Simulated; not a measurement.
## HfCrAgS4: parallel and opposed starts

A self-consistent run ends on one state, which hangs on the start. Several orders of HfCrAgS4 are therefore started and their energies compared.

Calculated with an electronic-structure code; PBEsol with U = 3.5 eV on Cr d; plane-wave spin-polarised DFT, collinear, default PAW files, self-consistent single point.

## (1) The structure

Symmetry: Cm, No. 8, monoclinic system. Conventional cell: a = 14.178 Å, b = 3.602 Å, c = 6.099 Å, α = 90.00°, β = 114.62°, γ = 90.00°. Nearest to Hf lie 6 S at 2.50 to 2.58 Å. Nearest to Cr lie 6 S at 2.43 to 2.47 Å. Nearest to Ag lie 6 S at 2.69 to 2.81 Å. Nearest to S lie 2 Cr at 2.44 Å and 1 Hf at 2.50 Å and 1 Ag at 2.69 Å. S has 1 Cr at 2.47 Å and 2 Hf at 2.51 Å and 1 Ag at 2.78 Å nearest. Nearest to S lie 1 Cr at 2.43 Å and 2 Hf at 2.58 Å and 2 Ag at 2.81 Å. Farther neighbours and most contacts between anions are not listed.

Structure file:

```cif
data_structure
_symmetry_space_group_name_H-M 'Cm'
_symmetry_Int_Tables_number 8
_cell_length_a 14.1782
_cell_length_b 3.6018
_cell_length_c 6.0986
_cell_angle_alpha 90.000
_cell_angle_beta 114.618
_cell_angle_gamma 90.000
_cell_volume 283.13
loop_
_atom_site_label
_atom_site_type_symbol
_atom_site_symmetry_multiplicity
_atom_site_Wyckoff_symbol
_atom_site_fract_x
_atom_site_fract_y
_atom_site_fract_z
_atom_site_occupancy
Hf1 Hf 2 a 0.74674 0.50000 0.23272 1
Cr1 Cr 2 a 0.75382 0.00000 0.76748 1
Ag1 Ag 2 a 0.99835 0.50000 0.48066 1
S1 S 2 a 0.86194 0.50000 0.01410 1
S2 S 2 a 0.63351 0.00000 0.96581 1
S3 S 2 a 0.85666 0.00000 0.53232 1
S4 S 2 a 0.64899 0.50000 0.50692 1
```

## (2) Run 1 (ferro +)

The first start has every moment pointing the same way.

The input, input.yaml:

```yaml
crystal:
  lattice:
    - [7.0890798228, -1.8009185, 0.0]
    - [7.0890798228, 1.8009185, 0.0]
    - [-2.5404333897, 0.0, 5.5442694717]
  atoms:
    - { symbol: Hf, position: [0.753259, 0.753259, 0.767285] }
    - { symbol: Cr, position: [0.246184, 0.246184, 0.232523], spin: 3.0 }
    - { symbol: Ag, position: [0.501651, 0.501651, 0.51934] }
    - { symbol: S, position: [0.638063, 0.638063, 0.9859] }
    - { symbol: S, position: [0.366489, 0.366489, 0.034189] }
    - { symbol: S, position: [0.14334, 0.14334, 0.467679] }
    - { symbol: S, position: [0.851014, 0.851014, 0.493084] }
magnetization:
  spin_polarized: true
kpoints:
  mp_grid: { grid: [8, 8, 4] }
hamiltonian:
  xc: pbesol
  hubbard:
    sites: [{ species: Cr, l: d, u_eff: 3.5 }]
    projectors: ortho-atomic
scf:
  occupations: { method: fermi_dirac, width: 0.1 }
checkpoint:
  write: ground.run
  compress: false
  write_wavefunctions: false
  write_every: 100000
```

Run with:

```console
$ dft run input.yaml --threads 4 --pin off --max-ram 8192MiB --backend cpu --events-out ev --progress --plain --runs-dir out
```

Numbers of over 12 decimals in the logs are rounded to 6 here.

Log:

```text
basis.fft_grid_basis auto: the FFT boxes are laid along the combinations [[1, -1, 0], [0, 1, 0], [0, 0, 1]] of the cell's own vectors, 3.602, 7.314 and 6.099 Å long. The dense box has 25×50×45 points. Along the cell's own vectors, as sized, it would have 50×50×45, 2.00 times as many. Of the 2 symmetry operations that the crystal satisfies within crystal.symmetry.tolerance (time reversal apart; of a slab, those that k [...]
Engine: dft, aarch64-unknown-linux-gnu
Pseudopotentials: kind: paw
Pseudopotential: Hf, paw, valence charge 26, recommended cutoff 420 eV (normal), Hf.paw
Pseudopotential: Cr, paw, valence charge 14, recommended cutoff 420 eV (normal), Cr.paw
Pseudopotential: Ag, paw, valence charge 19, recommended cutoff 420 eV (normal), Ag.paw
Pseudopotential: S, paw, valence charge 6, recommended cutoff 420 eV (normal), S.paw
Functional definition: PBEsol
  exchange = pbesol_x
  correlation = pbesol_c
Crystal: 7 atoms, lattice volume = 141.566 Å³
Basis set: ecut = 420 eV, 2731 PW (Γ), FFT grids on a1−a2, a2, a3
Bands: 52, of which v1, the nominal top of the filled ones, is band 42 counted from 1 (41 counted from 0)
Symmetry: 2 space group operations
Space group: Cm (ITA 8), of the structure as read, at distance tolerance 5.2e-5 Å
Magnetic group: BNS 8.32 (UNI 39), of the structure as read, at distance tolerance 5.2e-5 Å
k-points: 78 of 256 (time reversal used)
Non-local potential: Hf, projectors of the file, l = 0: 3, l = 1: 2, l = 2: 2, l = 3: 3
Non-local potential: Cr, projectors of the file, l = 0: 3, l = 1: 2, l = 2: 3, l = 3: 1
Non-local potential: Ag, projectors of the file, l = 0: 3, l = 1: 2, l = 2: 2, l = 3: 1
Non-local potential: S, projectors of the file, l = 0: 2, l = 1: 2, l = 2: 2
PAW form: soft (Blöchl's): semilocal exchange-correlation on the pseudo side does not see the compensation charge
PAW frozen core: Hf, regenerated for the run's functional, and the local potential with it (the file was generated under x = pbe(κ = 0.804, μ = 0.219515), c = pbe(β = 0.066725))
PAW frozen core: Cr, regenerated for the run's functional, and the local potential with it (the file was generated under x = pbe(κ = 0.804, μ = 0.219515), c = pbe(β = 0.066725))
PAW frozen core: Ag, regenerated for the run's functional, and the local potential with it (the file was generated under x = pbe(κ = 0.804, μ = 0.219515), c = pbe(β = 0.066725))
PAW frozen core: S, regenerated for the run's functional, and the local potential with it (the file was generated under x = pbe(κ = 0.804, μ = 0.219515), c = pbe(β = 0.066725))
PAW one-centre angular grid: Hf, 590 points (default); XC on 64 Gauss nodes
PAW one-centre angular grid: Cr, 590 points (default); XC on 64 Gauss nodes
PAW one-centre angular grid: Ag, 590 points (default); XC on 64 Gauss nodes
PAW one-centre angular grid: S, 110 points (default); XC on 64 Gauss nodes
Initial density: superposition of atomic densities (chi_scale 0.1, normalization cell, long waves kept (reshape's long-wave potential 0.15 eV rms))
Starting moments: Σ|m| = 3 μB on 1 of 7 sites
Initial wavefunctions: pseudopotential atomic-orbital guess
Functional: x = pbesol(κ = 0.804, μ = 0.123457), c = pbesol(β = 0.046)
SCF iter   1: F=—  HF=-30029.314278 eV  |F-HF|=—  |Δ(HF+E_count)|=         —  Δρ=1.53e-1 (↑1.49e-1 ↓1.53e-1)  dr2=3.90e2  dr2_m=2.27e-1  M=3.550 μB ∫|m|=4.041 μB  β_m=1.00  ethr=3.10e-3  ⟨swp⟩=7.0  Hψ=30682  notcnv=0
preconditioner: auto → Kerker (q_TF=auto, 2.496 Å⁻¹)  [metal: Δε(μ)=0.004 eV  Ē_g=10.856 eV  σ=0.100 eV  W_gap=0.01  n_scr=38 (ndim 8)  ℏωp=24.0 eV  f_vac=0.054  D(μ)=9.23/eV (n_scr^D=82)]
spin=Collinear: Kerker preconditioning applied to the charge; magnetization (m = ρ↑ − ρ↓) channel mixes plain (no charge-response kernel on spin).
SCF iter   2: F=—  HF=-30016.899553 eV  |F-HF|=—  |Δ(HF+E_count)|=    1.24e1  Δρ=5.02e-2 (↑5.02e-2 ↓4.92e-2)  dr2=1.42e1  dr2_m=1.24e-1  M=2.996 μB ∫|m|=3.887 μB  β_m=0.30  ethr=3.10e-3  ⟨swp⟩=4.0  Hψ=22972  notcnv=0  defer=37
preconditioner: auto → Resta (q_TF=auto, 2.496 Å⁻¹)  ε∞=6.2  [insulator: Δε(μ)=0.644 eV  Ē_g=10.482 eV  σ=0.100 eV  W_gap=0.92  n_scr=38 (ndim 8)  ℏωp=24.0 eV  f_vac=0.047  D(μ)=0.11/eV (n_scr^D=0)  ε∞_Penn≈6.2]
spin=Collinear: Resta preconditioning applied to the charge; magnetization (m = ρ↑ − ρ↓) channel mixes plain (no charge-response kernel on spin).
SCF iter   3: F=—  HF=-30014.282415 eV  |F-HF|=—  |Δ(HF+E_count)|=    2.62e0  Δρ=2.83e-2 (↑2.60e-2 ↓2.83e-2)  dr2=4.68e0  dr2_m=2.15e-2  M=3.002 μB ∫|m|=4.020 μB  β_m=1.00  ethr=3.10e-3  ⟨swp⟩=3.0  Hψ=17715  notcnv=0  defer=158
SCF iter   4: F=—  HF=-30013.303523 eV  |F-HF|=—  |Δ(HF+E_count)|=   9.79e-1  Δρ=7.10e-3 (↑7.10e-3 ↓6.94e-3)  dr2=3.26e-1  dr2_m=1.79e-3  M=3.004 μB ∫|m|=4.088 μB  β_m=1.00  ethr=3.10e-3  ⟨swp⟩=2.9  Hψ=17556  notcnv=0  defer=216
SCF iter   5: F=—  HF=-30013.314732 eV  |F-HF|=—  |Δ(HF+E_count)|=   1.12e-2  Δρ=4.69e-3 (↑4.69e-3 ↓4.47e-3)  dr2=1.28e-1  dr2_m=3.69e-4  M=3.003 μB ∫|m|=4.068 μB  β_m=0.30  ethr=3.92e-4  ⟨swp⟩=2.0  Hψ=15316  notcnv=0  defer=210
SCF iter   6: F=—  HF=-30013.331739 eV  |F-HF|=—  |Δ(HF+E_count)|=   1.70e-2  Δρ=2.00e-3 (↑2.00e-3 ↓1.96e-3)  dr2=2.28e-2  dr2_m=7.55e-5  M=3.004 μB ∫|m|=4.067 μB  β_m=1.00  ethr=1.54e-4  ⟨swp⟩=2.0  Hψ=15414  notcnv=0  defer=210
SCF iter   7: F=—  HF=-30013.346199 eV  |F-HF|=—  |Δ(HF+E_count)|=   1.45e-2  Δρ=1.93e-3 (↑1.93e-3 ↓1.05e-3)  dr2=1.19e-2  dr2_m=8.56e-4  M=3.003 μB ∫|m|=4.028 μB  β_m=0.30  ethr=2.75e-5  ⟨swp⟩=2.2  Hψ=10210  notcnv=0  defer=210
SCF iter   8: F=—  HF=-30013.355584 eV  |F-HF|=—  |Δ(HF+E_count)|=   9.38e-3  Δρ=7.04e-4 (↑7.04e-4 ↓6.65e-4)  dr2=1.80e-3  dr2_m=2.66e-4  M=3.003 μB ∫|m|=4.022 μB  β_m=0.30  ethr=1.43e-5  ⟨swp⟩=2.0  Hψ=14344  notcnv=0  defer=210
SCF iter   9: F=—  HF=-30013.361992 eV  |F-HF|=—  |Δ(HF+E_count)|=   6.41e-3  Δρ=7.39e-4 (↑7.39e-4 ↓5.61e-4)  dr2=9.51e-4  dr2_m=3.80e-4  M=3.003 μB ∫|m|=4.007 μB  β_m=0.30  ethr=2.17e-6  ⟨swp⟩=2.0  Hψ=14412  notcnv=0  defer=210
SCF iter  10: F=—  HF=-30013.365308 eV  |F-HF|=—  |Δ(HF+E_count)|=   3.32e-3  Δρ=5.60e-4 (↑5.60e-4 ↓5.15e-4)  dr2=9.33e-5  dr2_m=3.51e-4  M=3.003 μB ∫|m|=3.996 μB  β_m=0.30  ethr=1.15e-6  ⟨swp⟩=2.0  Hψ=14078  notcnv=0  defer=210
[...]
SCF iter  13: F=—  HF=-30013.368964 eV  |F-HF|=—  |Δ(HF+E_count)|=   7.07e-4  Δρ=5.54e-4 (↑5.54e-4 ↓3.93e-4)  dr2=6.55e-5  dr2_m=2.89e-4  M=3.002 μB ∫|m|=3.967 μB  β_m=0.30  ethr=5.41e-8  ⟨swp⟩=2.1  Hψ=12408  notcnv=0  defer=212
SCF iter  14: F=—  HF=-30013.369479 eV  |F-HF|=—  |Δ(HF+E_count)|=   5.14e-4  Δρ=5.35e-4 (↑1.40e-4 ↓5.35e-4)  dr2=4.62e-4  dr2_m=1.14e-4  M=3.002 μB ∫|m|=3.964 μB  β_m=0.30  ethr=5.41e-8  ⟨swp⟩=2.3  Hψ=14422  notcnv=0  defer=212
SCF iter  15: F=—  HF=-30013.369697 eV  |F-HF|=—  |Δ(HF+E_count)|=   2.18e-4  Δρ=4.75e-4 (↑4.75e-4 ↓3.29e-4)  dr2=4.99e-5  dr2_m=2.09e-4  M=3.002 μB ∫|m|=3.954 μB  β_m=0.30  ethr=5.41e-8  ⟨swp⟩=2.0  Hψ=14440  notcnv=0  defer=212
Mixer restart at iter 15: flushing history
spin-set hold released at iteration 15 (site moments' squared step at or under half its running peak, from the soft ceiling on): the magnetisation degrees of freedom join the quasi-Newton model from the next iteration; the mixer history was flushed
SCF iter  16: F=—  HF=-30013.369911 eV  |F-HF|=—  |Δ(HF+E_count)|=   2.14e-4  Δρ=4.00e-4 (↑4.00e-4 ↓2.98e-4)  dr2=2.77e-5  dr2_m=1.57e-4  M=3.002 μB ∫|m|=3.949 μB  β_m=0.45  ethr=5.41e-8  ⟨swp⟩=2.0  Hψ=10801  notcnv=0  defer=212
SCF iter  17: F=—  HF=-30013.370343 eV  |F-HF|=—  |Δ(HF+E_count)|=   4.31e-4  Δρ=2.54e-4 (↑2.54e-4 ↓1.25e-4)  dr2=3.41e-5  dr2_m=4.61e-5  M=3.002 μB ∫|m|=3.930 μB  β_m=0.65  ethr=3.34e-8  ⟨swp⟩=2.4  Hψ=14362  notcnv=0  defer=212
SCF iter  18: F=—  HF=-30013.370413 eV  |F-HF|=—  |Δ(HF+E_count)|=   7.00e-5  Δρ=8.20e-5 (↑8.20e-5 ↓5.38e-5)  dr2=3.26e-5  dr2_m=5.09e-7  M=3.002 μB ∫|m|=3.917 μB  β_m=0.65  ethr=3.34e-8  ⟨swp⟩=2.2  Hψ=14397  notcnv=0  defer=212
SCF iter  19: F=—  HF=-30013.370414 eV  |F-HF|=—  |Δ(HF+E_count)|=   1.01e-6  Δρ=1.85e-5 (↑1.47e-5 ↓1.85e-5)  dr2=2.21e-6  dr2_m=3.52e-8  M=3.002 μB ∫|m|=3.917 μB  β_m=0.83  ethr=3.34e-8  ⟨swp⟩=1.6  Hψ=9283  notcnv=0  defer=212
SCF iter  20: F=—  HF=-30013.370414 eV  |F-HF|=—  |Δ(HF+E_count)|=   2.29e-7  Δρ=4.88e-6 (↑4.88e-6 ↓3.76e-6)  dr2=1.17e-7  dr2_m=2.30e-9  M=3.002 μB ∫|m|=3.917 μB  β_m=0.67  ethr=2.67e-9  ⟨swp⟩=2.5  Hψ=13387  notcnv=0  defer=212
SCF iter  21: F=-30013.370414 eV  HF=-30013.370414 eV  |F-HF|=1.22e-9  |Δ(HF+E_count)|=   5.56e-8  Δρ=1.16e-6 (↑1.16e-6 ↓8.99e-7)  dr2=5.26e-9  dr2_m=5.81e-10  M=3.002 μB ∫|m|=3.917 μB  ethr=1.20e-10  ⟨swp⟩=3.0  Hψ=16934  notcnv=0
SCF 1 converged in 21 iterations: F = -30013.370414 eV  dr2 = 5.26e-9
  greatest PAW one-centre occupation: 1.001 electrons in one spin orbital (limit 2), on the Ag atom at site 2 (counted from 0), in its partial waves of l = 0
SCF converged after 21 iterations
Magnetization: 3.0021 μB (43.0011 up, 39.9989 down)
Absolute magnetization: 3.9172 μB (∫|ρ↑−ρ↓|, with the PAW one-centre terms)
Spin contamination: 0.2073 ħ² per cell (⟨S²⟩ above its minimum at these occupations)
Per-site moments (μB) at R_I (Å): [(0.00743991, 1.032013), (2.968590, 1.004083), (-0.019552, 1.110836), (-0.090490, 1.004888), (-0.042610, 1.018073), (-0.046124, 1.004083), (-0.103865, 1.011240)]
Free energy (F): -30013.370414 eV
Harris-Foulkes:  -30013.370414 eV  (|F-HF|=1.22e-9)
Internal energy: -30013.366532 eV  (E = F + TS)
E sigma→0 (E₀):  -30013.368473 eV
Entropy (-TS):   -0.003882 eV (-0.555 meV/atom)
Fermi energy:    9.678760 eV
--- Per-component energies (eV) ---
  E_band       = -813.940207
  E_kinetic    = 1715.789337
  E_local      = -13455.050267  (includes V_loc(G=0)·N_el)
  E_nonlocal   = -955.055859
  E_hartree    = 6080.936929
  E_xc         = -1001.338245
  E_vxc        = -1023.136139  (∫ρ·V_xc dr)
  E_hubbard    = 1.933959  (on-site DFT+U / exact-exchange correction)
  E_vhub       = -4.394793  (the Hubbard potential's part of the band-sum identity)
  E_paw        = -14149.320190  (= ΣΔE_a)
  E_vpaw       = 746.037617  (= ΣTr[D̂ρ^β])
  E_aug_tail   = 0.000659  (compensation charges beyond the density's cutoff)
  E_ewald      = -8253.244483
  E_core_change = 1.981627  (= ΣΔE_core)
  E_smearing   = -0.003882  (= −TS)
  E_closure    = -0.000000  (closes the sum)
  Σ components = -30013.370414   (vs F -30013.370414, Δ=0.00e0)
Occupation matrices written to <dir>
```

It took 64 s on 4 threads of Arm Neoverse V1, shared host; peak memory 1.2 GiB.

In the SCF lines HF is the Harris–Foulkes energy and dr2 the Hartree energy of the density residual, in eV; the loop may stop once dr2 is under the threshold and the program's other checks hold. Hψ counts applications of the Hamiltonian.

Site moment by atom:

```
atom  site moment (μB)
 Hf1              0.01
 Cr2              2.97
 Ag3             -0.02
  S4             -0.09
  S5             -0.04
  S6             -0.05
  S7             -0.10
```

The run ends ferromagnetic, with moments up to 2.97 μB.

## (3) Order 2, typed as antiferro q=(0,1/2,1/2) +−

Wavevectors q are in fractions of the reciprocal vectors of the first cell as typed.

Opposed moments come next.

The shells start from the occupation matrices of the lowest run so far, in the hope that the orders share one orbital state.

The cell is doubled to 14 atoms to hold this order.

The input, input.yaml:

```yaml
crystal:
  lattice:
    - [7.0890798228, -1.8009185, 0.0]
    - [14.1781596456, 3.601837, 0.0]
    - [4.5486464331, 1.8009185, 5.5442694717]
  atoms:
    - { symbol: Hf, position: [0.753259, 0.992987, 0.767285] }
    - { symbol: Hf, position: [0.753259, 0.492987, 0.767285] }
    - { symbol: Cr, position: [0.246184, 0.0068305, 0.232523], spin: 3.0 }
    - { symbol: Cr, position: [0.246184, 0.5068305, 0.232523], spin: -3.0 }
    - { symbol: Ag, position: [0.501651, 0.9911555, 0.51934] }
    - { symbol: Ag, position: [0.501651, 0.4911555, 0.51934] }
    - { symbol: S, position: [0.638063, 0.8260815, 0.9859] }
    - { symbol: S, position: [0.638063, 0.3260815, 0.9859] }
    - { symbol: S, position: [0.366489, 0.16615, 0.034189] }
    - { symbol: S, position: [0.366489, 0.66615, 0.034189] }
    - { symbol: S, position: [0.14334, 0.8378305, 0.467679] }
    - { symbol: S, position: [0.14334, 0.3378305, 0.467679] }
    - { symbol: S, position: [0.851014, 0.178965, 0.493084] }
    - { symbol: S, position: [0.851014, 0.678965, 0.493084] }
magnetization:
  spin_polarized: true
kpoints:
  mp_grid: { grid: [7, 4, 4] }
hamiltonian:
  xc: pbesol
  hubbard:
    occupation_matrices:
      a1_more:
        matrix:
          - [0.979, 0.0326, 0.0, 0.0308, 0.0]
          - [0.0326, 0.7413, 0.0, -0.212, 0.0]
          - [0.0, 0.0, 0.6435, 0.0, 0.1977]
          - [0.0308, -0.212, 0.0, 0.7992, 0.0]
          - [0.0, 0.0, 0.1977, 0.0, 0.8641]
      a1_less:
        matrix:
          - [0.0656, -0.0115, 0.0, -0.0123, 0.0]
          - [-0.0115, 0.1647, 0.0, 0.0923, 0.0]
          - [0.0, 0.0, 0.2025, 0.0, -0.0782]
          - [-0.0123, 0.0923, 0.0, 0.1448, 0.0]
          - [0.0, 0.0, -0.0782, 0.0, 0.1168]
    sites:
      - { site: 2, l: d, u_eff: 3.5, starting_ns: [{ spin: up, occupation_matrix: a1_more }, { spin: down, occupation_matrix: a1_less }] }
      - { site: 3, l: d, u_eff: 3.5, starting_ns: [{ spin: up, occupation_matrix: a1_less }, { spin: down, occupation_matrix: a1_more }] }
    projectors: ortho-atomic
scf:
  occupations: { method: fermi_dirac, width: 0.1 }
  lower_state_search: "off"
checkpoint:
  write: ground.run
  compress: false
  write_wavefunctions: false
  write_every: 100000
output:
  write_density: true
  write_potential: true
  elf: true
  volumetric_format: npy
```

Log:

```text
[...]
Crystal: 14 atoms, lattice volume = 283.132 Å³
Basis set: ecut = 420 eV, 5509 PW (Γ), FFT grids on a1, −2a1+a2, −a1+a3
Bands: 104, of which v1, the nominal top of the filled ones, is band 83 counted from 1 (82 counted from 0)
Symmetry: 1 space group operations
[...]
k-points: 58 of 112 (time reversal used)
[...]
Starting moments: Σ|m| = 6 μB on 2 of 14 sites
Starting magnetic order: antiferromagnet; a translation exchanges its spin sublattices: spin-degenerate at every k-point
[...]
SCF iter   1: F=—  HF=-60059.360400 eV  |F-HF|=—  |Δ(HF+E_count)|=         —  Δρ=1.48e-1 (↑1.48e-1 ↓1.48e-1)  dr2=7.52e2  dr2_m=4.46e-1  M=0.000 μB ∫|m|=7.323 μB  β_m=1.00  ethr=3.10e-3  ⟨swp⟩=5.8  Hψ=22210  notcnv=0  defer=54
[...]
SCF iter   5: F=—  HF=-60026.648725 eV  |F-HF|=—  |Δ(HF+E_count)|=   4.10e-2  Δρ=4.33e-3 (↑4.33e-3 ↓4.33e-3)  dr2=2.52e-1  dr2_m=6.82e-5  M=0.000 μB ∫|m|=7.621 μB  β_m=0.30  ethr=3.92e-4  ⟨swp⟩=2.0  Hψ=11427  notcnv=0  defer=346
[...]
spin-set hold released at iteration 5 (site moments contracting): the magnetisation degrees of freedom join the quasi-Newton model from the next iteration; the mixer history was flushed
SCF iter   6: F=—  HF=-60026.656274 eV  |F-HF|=—  |Δ(HF+E_count)|=   7.55e-3  Δρ=3.17e-3 (↑3.17e-3 ↓3.17e-3)  dr2=1.51e-1  dr2_m=4.02e-5  M=0.000 μB ∫|m|=7.621 μB  β_m=0.65  ethr=1.52e-4  ⟨swp⟩=1.0  Hψ=5682  notcnv=0  defer=346
[...]
SCF iter  15: F=-60026.670951 eV  HF=-60026.670951 eV  |F-HF|=1.04e-8  |Δ(HF+E_count)|=   8.15e-7  Δρ=1.73e-6 (↑1.73e-6 ↓1.73e-6)  dr2=5.23e-8  dr2_m=6.98e-11  M=0.000 μB ∫|m|=7.599 μB  ethr=6.02e-11  ⟨swp⟩=12.1  Hψ=22402  notcnv=0
SCF 1 converged in 15 iterations: F = -60026.670951 eV  dr2 = 5.23e-8
[...]
SCF converged after 15 iterations
Magnetization: 0.0000 μB (83.0000 up, 83.0000 down)
Absolute magnetization: 7.6016 μB (∫|ρ↑−ρ↓|, with the PAW one-centre terms)
[...]
Per-site moments (μB) at R_I (Å): [(-0.000107046, 1.032013), (0.000107046, 1.032013), (2.932831, 1.004083), (-2.932831, 1.004083), (0.00910567, 1.110836), (-0.00910567, 1.110836), (0.00272664, 1.004888), (-0.00272664, 1.004888), (-0.041593, 1.018073), (0.041593, 1.018073), (-0.047054, 1.004083), (0.047054, 1.004083), (0.00408893, 1.011240), (-0.00408893, 1.011240)]
Free energy (F): -60026.670951 eV
[...]
Internal energy: -60026.665022 eV  (E = F + TS)
E sigma→0 (E₀):  -60026.667986 eV
Entropy (-TS):   -0.005928 eV (-0.423 meV/atom)
Fermi energy:    9.710931 eV
[...]
--- Specified on-site occupations, and those of the state reported ---
  electrons in the specified blocks: 9.4430 specified, 9.4343 found
  site 2 (l=d) ↑: largest change of an orbital's occupation 0.0231; electrons 4.0271 specified, 4.0072 found; spectral distance 0.0218
  site 3 (l=d) ↓: largest change of an orbital's occupation 0.0231; electrons 4.0271 specified, 4.0072 found; spectral distance 0.0218
[...]
--- Band table (eV; the first three rows and the last of 116) ---
  k-point 0 ↑: bands = [... 79 lower, 8.6376, 8.6977, 8.8779, 9.0739, 10.4205, 10.4787, 10.7318, 10.9765, ... 17 higher]
  k-point 1 ↑: bands = [... 79 lower, 8.5052, 8.6245, 8.7524, 8.8006, 10.3957, 10.5478, 10.8148, 11.2556, ... 17 higher]
  k-point 2 ↑: bands = [... 79 lower, 7.9967, 8.5659, 8.6587, 8.8004, 10.3201, 10.3993, 11.2279, 11.4675, ... 17 higher]
  k-point 57 ↓: bands = [... 79 lower, 8.2218, 8.5792, 8.7821, 8.9473, 10.2730, 10.6991, 10.9411, 11.3570, ... 17 higher]
Occupation matrices written to <dir>
```

It took 1.8 min on 4 threads; peak memory 2.7 GiB; 6.9 min of CPU time.

Site moment by atom:

```
atom  site moment (μB)
 Hf1              0.00
 Hf2              0.00
 Cr3              2.93
 Cr4             -2.93
 Ag5              0.01
 Ag6             -0.01
  S7              0.00
  S8              0.00
  S9             -0.04
 S10              0.04
 S11             -0.05
 S12              0.05
 S13              0.00
 S14              0.00
```

The run ends antiferromagnetic, with moments up to 2.93 μB, 4.99 meV an atom above the first run in free energy.

[end of part 1 of 2]

[Logs and program files are shortened in this print: banners, set-up blocks, solver, clock and traceback lines can be left out without a mark of their own.]

[Logs are printed without paths, hosts, clocks, repeated set-up lines and the standing remarks that a program may print on its own settings, such as how far it seeks lower states.]

[Hosts, paths, dates, database ids (printed as entryN), source tags and the programs' standing remarks are cut or masked in the printed files.]

[Where a cell is said to come from a database of computed structures, the database is the Materials Project.]
